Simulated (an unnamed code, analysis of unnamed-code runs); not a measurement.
Records of electronic-structure calculations.

### Migration in Be2C (Fm-3m): Na_i hop between interstitial places, charge +1

The cell holds 49 atoms: 32 Be, 16 C and 1 Na. Cell: a = 7.497 Å, b = 7.497 Å, c = 7.497 Å, α = 109.5°, β = 109.5°, γ = 109.5°. It derives from Be2C (space group Fm-3m). Nearest the centre at fractional (0.250, 0.375, 0.375): Be7 at 1.18 Å, Be22 at 1.18 Å, Na49 at 1.53 Å, C38 at 1.56 Å, C39 at 1.56 Å, Be27 at 2.44 Å, Be10 at 2.44 Å, Be28 at 2.44 Å. The cell carries charge +1.

| Quantity | Value |
| --- | --- |
| method | plane-wave PAW DFT, PBE; relaxation of all atoms of a defect supercell at fixed charge in a uniform background (and 1 further level or step) |
| program | unnamed code |
| settings of one run | cutoff 420 eV, 1×1×1 k-mesh, hop length ideal 3.06064 Å |
| cost | 3 runs, 65 s in all on 4 threads of Arm Neoverse V2, shared host (the runs of this entry) |
| notes | The cell carries charge +1 in a uniform background. One k-point samples the zone, so gaps and level spacings can miss the band edges. Limits: sampling at the zone centre alone can move energies of charged and open-shell states by tenths of an eV or more in cells of this size; periodic copies of the defect are only 7.5 Å apart. |
| barrier forward | 4.36 eV |
| barrier backward | 4.36 eV |
| end less start | 0.00 eV |
| hop length | 3.03 Å |
| band iterations, as the log counts them | 8 |

The top of the band lies 4.36 eV above the start and 4.36 eV above the end, which are alike in energy and neighbours. With an assumed prefactor of 1e13 per second it gives one hop a second along this one path at about 1690 K; whether such hops link up through the crystal wasn't checked.

[Hosts, paths, dates, database ids (printed as entryN), source tags and the programs' standing remarks are cut or masked in the printed files.]
